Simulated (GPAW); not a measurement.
## BaF2 (Fm-3m): ε∞ against the local-field cutoff

The size of the dielectric matrix of BaF2 (Fm-3m) is raised step by step, on the same bands.

The structure is cubic, space group Fm-3m (No. 225). The conventional cell has a = 6.200 Å, b = 6.200 Å, c = 6.200 Å, α = 90.00°, β = 90.00°, γ = 90.00°. Ba on site a is surrounded by 8 F at 2.68 Å. F on site c has 4 Ba at 2.68 Å as nearest neighbours.

Method: GPAW 26.7.0, PBE, RPA, k-mesh 10×10×10, Lorentzian half width 0.15 eV.

Launch of the response step: `OMP_NUM_THREADS=1 python df.py`. The series took 4.6 min in all, its band step included, on 1 thread of Arm Neoverse V1, on a shared host.

| cutoff (eV) | time of the step (s) | ε∞ |
| --- | --- | --- |
| 20 | 20 | 2.3323 |
| 40 | 20 | 2.2667 |
| 60 | 21 | 2.2592 |
| 100 | 26 | 2.2514 |
| 150 | 43 | ? |

The number of plane waves grows as cutoff^(3/2); a common extrapolation takes the result as linear in its inverse.

Working, on the rows shown:

| x = cutoff^(−3/2) (eV^−3/2) | y = ε∞ |
| --- | --- |
| 0.0111803 | 2.3323 |
| 0.00395285 | 2.2667 |
| 0.00215166 | 2.2592 |
| 0.001 | 2.2514 |

Means: x̄ = 0.0045712, ȳ = 2.2774. Σ(x − x̄)(y − ȳ) = 0.0005063, Σ(x − x̄)² = 6.267e-05. Slope = 0.0005063 / 6.267e-05 = 8.079; intercept = ȳ − slope · x̄ = 2.2405. The line misses the rows shown by at most 0.0057.

**Question.** What does the fit predict for the withheld row, and how well does it do?

**Answer.** At x = 0.00054433 the line gives y = 2.2449. The run gave 2.2470, so the extrapolation is off by 0.0021, 3 % of the range in the table.

Refitted with all rows, the slope is 7.989 and the intercept 2.2412. The line reaches 2.241 at infinite cutoff, 0.3 % from the last run, while the last two runs differ by 0.20 %. ε∞ moves in steps as shells of reciprocal vectors enter, so the limit is good only to about the larger of these. Excitons are left out; PBE gaps are as a rule too small. The values come from a sum over the points of one k-mesh and carry its error, which grows as the direct gap shrinks. This version of GPAW has incomplete matrix elements in the optical limit, which can lower ε − 1 by up to a tenth where first-row anions or d states rule. Spin-orbit coupling is left out.
